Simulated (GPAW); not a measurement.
# CsSnI3: optical spectrum from first principles, part 2 of 2

Aim: the dielectric function of CsSnI3, and the optical constants that follow from it. The cell comes from an older database entry, whose edges can differ from later determinations, mostly by under a per cent.

GPAW 26.7.0; DFT, PBE, plane-wave PAW (GPAW data sets), scalar-relativistic, RPA, optical limit.

So far. Step 2 (Ground state): There is a gap, 0.28 eV on this mesh (points off the mesh can give less), so no carriers' term is needed.

The database entry behind the starting cell lists a temperature of 500 K, so it need not match the best structure at ambient conditions.

## (4) Dielectric function, RPA

Transitions between filled and empty bands, summed over the zone, give the optical response, so mesh, band count and broadening shape it.

The induced potential is part of this response.

This step: DFT, PBE, plane-wave PAW (GPAW data sets), scalar-relativistic, RPA, optical limit (GPAW 26.7.0).

Input file df.py:

```python
from gpaw.response.df import DielectricFunction

df = DielectricFunction('full.gpw', frequencies={'type': 'nonlinear', 'domega0': 0.03, 'omega2': 8},
                        ecut=50,
                        eta=0.1,
                        nbands=97,
                        txt='df.txt')
for direction in ['x']:
    df.get_dielectric_function(xc='RPA', direction=direction, filename=f'df_{direction}.csv')
```

The run is started by

```sh
> OMP_NUM_THREADS=1 python df.py
```

What it wrote:

```text
Using integrator: PointIntegrator
NonLinearFrequencyDescriptor(from 0.000 to 46.201 eV, 455 points)
Nonperiodic BCs:  [False False False]
Using integrator: PointIntegrator
NonLinearFrequencyDescriptor(from 0.000 to 46.201 eV, 455 points)
Nonperiodic BCs:  [False False False]

Calculating chi0 body with:
    Ground state adapter containing:
    Number of spins: 1
    Number of kpoints: 64
    Number of irreducible kpoints: 10
    Number of completely occupied states: 22
    Number of partially occupied states: 22

    Linear response parametrization:
    q_c: [0.0, 0.0, 0.0]
    Number of frequency points: 455
    Planewave cutoff: 50.0
    Number of bands: 97
    Number of planewaves: 179
    Broadening (eta): 0.1

Integrating chi0 body.

Symmetries of q_c:
    Direct symmetries (Uq -> q): 48
    Indirect symmetries (TUq -> q): 0
In total 48 allowed symmetries.

10 groups of equivalent kpoints. 84.375% reduction.

Integral kind: spectral function

Calculating chi0 optical extensions with:
    Ground state adapter containing:
    Number of spins: 1
    Number of kpoints: 64
    Number of irreducible kpoints: 10
    Number of completely occupied states: 22
    Number of partially occupied states: 22

    Linear response parametrization:
    Number of frequency points: 455
    Planewave cutoff: 50.0
    Number of bands: 97
    Number of planewaves: 179
    Broadening (eta): 0.1
Integrating chi0 head and wings.

Symmetries of q_c:
    Direct symmetries (Uq -> q): 48
    Indirect symmetries (TUq -> q): 0
In total 48 allowed symmetries.

10 groups of equivalent kpoints. 84.375% reduction.

Integral kind: spectral function wings
```

The job ended after 35 s (1 thread of Arm Neoverse V2, shared host; peak memory 0.95 GiB).

Read-outs, printed or worked out from the files:

| Property | Result |
| --- | --- |
| electronic dielectric constant ε∞, mean over x, y and z (by symmetry where fewer were run) | 77.26 |

The Im ε, E ∥ x has structure finer than the step of the table below, so its rows give means over 0.5 eV, whole bins alone (the curve runs from 0 to 15.0 eV). Peaks (eV: height): 0.30: 96.0, 1.25: 30.0, 2.10: 20.2.

Sum at mesh points, not converged in k; values under the direct gap are tails of Lorentzian lines. The Im ε, E ∥ x by photon energy; means over each step:

```
photon energy (eV)  Im ε, E ∥ x
               0.5         34.6
               1.0         11.3
               1.5         13.5
               2.0         11.9
               2.5         11.5
               3.0         5.28
               3.5         2.78
               4.0         1.07
               4.5         2.04
               5.0         2.54
               5.5         1.61
               6.0         2.65
               6.5         3.86
               7.0         2.36
               7.5         1.75
               8.0         2.14
               8.5         2.47
               9.0         2.17
               9.5         1.39
              10.0         1.35
              10.5        0.987
              11.0         1.12
              11.5        0.847
              12.0        0.997
              12.5         1.33
              13.0         1.16
              13.5        0.951
              14.0        0.994
              14.5        0.837
```

Sum at mesh points, not converged in k. Reflectivity at normal incidence, E ∥ x against photon energy; read off at these points:

```
photon energy (eV)  reflectivity at normal incidence, E ∥ x (%)
             0.000                                         63.3
             0.250                                         70.7
             0.367                                         74.8
             0.500                                         68.6
             0.750                                         24.9
             1.000                                         38.4
             1.250                                         57.5
             1.500                                         45.0
             1.750                                         25.6
             2.000                                         42.0
             2.132                                         51.2
             2.250                                         45.9
             2.500                                         62.9
             2.750                                         54.7
             3.000                                         36.8
             3.250                                         46.8
             3.426                                         60.0
             3.500                                         57.0
             3.750                                         50.7
             4.000                                         16.8
             4.250                                         7.09
             4.500                                         9.25
             4.750                                         16.9
             5.000                                         19.9
             5.250                                         9.89
             5.500                                         7.83
             5.750                                         10.3
             6.000                                         15.6
             6.250                                         14.8
             6.500                                         22.6
             6.750                                         29.8
             7.000                                         24.1
             7.250                                         15.9
             7.500                                         14.6
             7.750                                         9.73
             8.000                                         14.3
             8.250                                         14.9
             8.500                                         16.0
             8.750                                         22.2
             9.000                                         23.0
             9.250                                         23.4
             9.500                                         21.4
             9.750                                         13.9
            10.000                                         15.2
            10.250                                         16.9
            10.500                                         12.7
            10.750                                         7.53
            11.000                                         11.8
            11.250                                         10.5
            11.500                                         8.22
            11.750                                         4.67
            12.000                                         4.87
            12.250                                         7.65
            12.500                                         9.86
            12.750                                         10.8
            13.000                                         11.9
            13.250                                         9.83
            13.500                                         7.92
            13.750                                         7.74
            14.000                                         10.5
            14.250                                         8.93
            14.500                                         7.14
            14.750                                         7.14
```

The loss function −Im 1/ε at q → 0, E ∥ x has structure finer than the step of the table below, so its rows give means over 0.5 eV, whole bins alone (the curve runs from 0 to 15.0 eV). Peaks (eV: height): 4.02: 0.978, 5.22: 0.596, 9.62: 0.828, 10.52: 1.11, 11.56: 0.952, 13.25: 0.995, 14.22: 1.10.

Sum at mesh points, not converged in k; values under the direct gap are tails of Lorentzian lines. Loss function −Im 1/ε at q → 0, E ∥ x against energy loss; means over each step:

energy loss (eV), loss function −Im 1/ε at q → 0, E ∥ x and a bar:
```
      0.5       0.06 #
      1.0       0.03 
      1.5       0.09 ##
      2.0       0.06 #
      2.5       0.07 #
      3.0       0.15 ####
      3.5       0.19 #####
      4.0       0.71 #######################
      4.5       0.31 #########
      5.0       0.39 ############
      5.5       0.34 ##########
      6.0       0.24 #######
      6.5       0.23 ######
      7.0       0.44 #############
      7.5       0.52 ################
      8.0       0.38 ############
      8.5       0.38 ###########
      9.0       0.46 ##############
      9.5       0.72 #######################
     10.0       0.73 #######################
     10.5       0.93 ##############################
     11.0       0.80 ##########################
     11.5       0.89 #############################
     12.0       0.57 ##################
     12.5       0.63 ####################
     13.0       0.81 ##########################
     13.5       0.85 ###########################
     14.0       0.88 ############################
     14.5       0.91 #############################
```

The Im ε, E ∥ x has structure finer than the step of the table below, so its rows give means over 0.5 eV, whole bins alone (the curve runs from 0 to 15.0 eV). Peaks (eV: height): without local fields 0.27: 102, 1.21: 33.5, 2.06: 21.6; with local fields 0.30: 96.0, 1.25: 30.0, 2.10: 20.2.

Sum at mesh points, not converged in k; values under the direct gap are tails of Lorentzian lines. Im ε, E ∥ x against photon energy; means over each step:

```
photon energy (eV)  without local fields  with local fields
               0.5                  35.3               34.6
               1.0                  13.2               11.3
               1.5                  13.5               13.5
               2.0                  13.1               11.9
               2.5                  11.0               11.5
               3.0                  5.68               5.28
               3.5                  2.81               2.78
               4.0                  1.29               1.07
               4.5                  2.43               2.04
               5.0                  3.05               2.54
               5.5                  2.48               1.61
               6.0                  4.38               2.65
               6.5                  5.63               3.86
               7.0                  3.03               2.36
               7.5                  2.68               1.75
               8.0                  3.50               2.14
               8.5                  3.75               2.47
               9.0                  2.37               2.17
               9.5                  1.80               1.39
              10.0                  1.91               1.35
              10.5                  1.28              0.987
              11.0                  1.22               1.12
              11.5                  1.19              0.847
              12.0                  1.24              0.997
              12.5                  1.43               1.33
              13.0                  1.64               1.16
              13.5                  1.95              0.951
              14.0                  1.51              0.994
              14.5                  1.44              0.837
```

Optical constants at common wavelengths, from n + ik = √ε:

```
wavelength (nm)     n      k  R (%)     1/α
           1550  2.81  0.852   26.3  145 nm
           1064  5.06  2.198   51.3   38 nm
            800  2.67  2.669   48.2   24 nm
            532  3.08  3.105   53.2   14 nm
            405  1.59  1.866   37.6   17 nm
            365  0.80  2.131   58.8   14 nm
            308  0.76  0.664   14.2   37 nm
```

Below the direct gap, k and the depth come from the tails of the Lorentzian lines, not from transitions.

Rows near the edge hang on the gap, which this functional as a rule makes too small, and phonon-assisted absorption is left out.

## (5) Results

```
electronic dielectric constant ε∞, mean over x, y and z (by symmetry where fewer were run) (RPA) : 77.3
```

In words: At this level (PBE, RPA) CsSnI3 has ε∞ = 77.3 and n = 2.81 at 1550 nm. On the mesh the gap is 0.28 eV and the least direct gap 0.28 eV. Local fields change the static value along x from 83.09 to 77.26 (-7 %). Excitons and phonon-assisted transitions are missing; PBE gaps are as a rule too small, which pulls the onset down and ε∞ up. Spin-orbit coupling is left out although heavy atoms are present. The gap is small and seen on the mesh alone; bands may touch between the points, and no carriers' term was added. The sum runs over mesh points 0.25 Å⁻¹ apart with no interpolation, so peaks are partly noise of the mesh; over so small a direct gap single mesh points weigh heavily, so ε∞, n and their changes from run to run can be far off.

[Machine, clock and banner lines and Python warnings are left out of the logs.]

[Logs are printed without paths, hosts, clocks, repeated set-up lines and the standing remarks that a program may print on its own settings, such as how far it seeks lower states.]

[Hosts, paths, dates, database ids (printed as entryN), source tags and the programs' standing remarks are cut or masked in the printed files.]
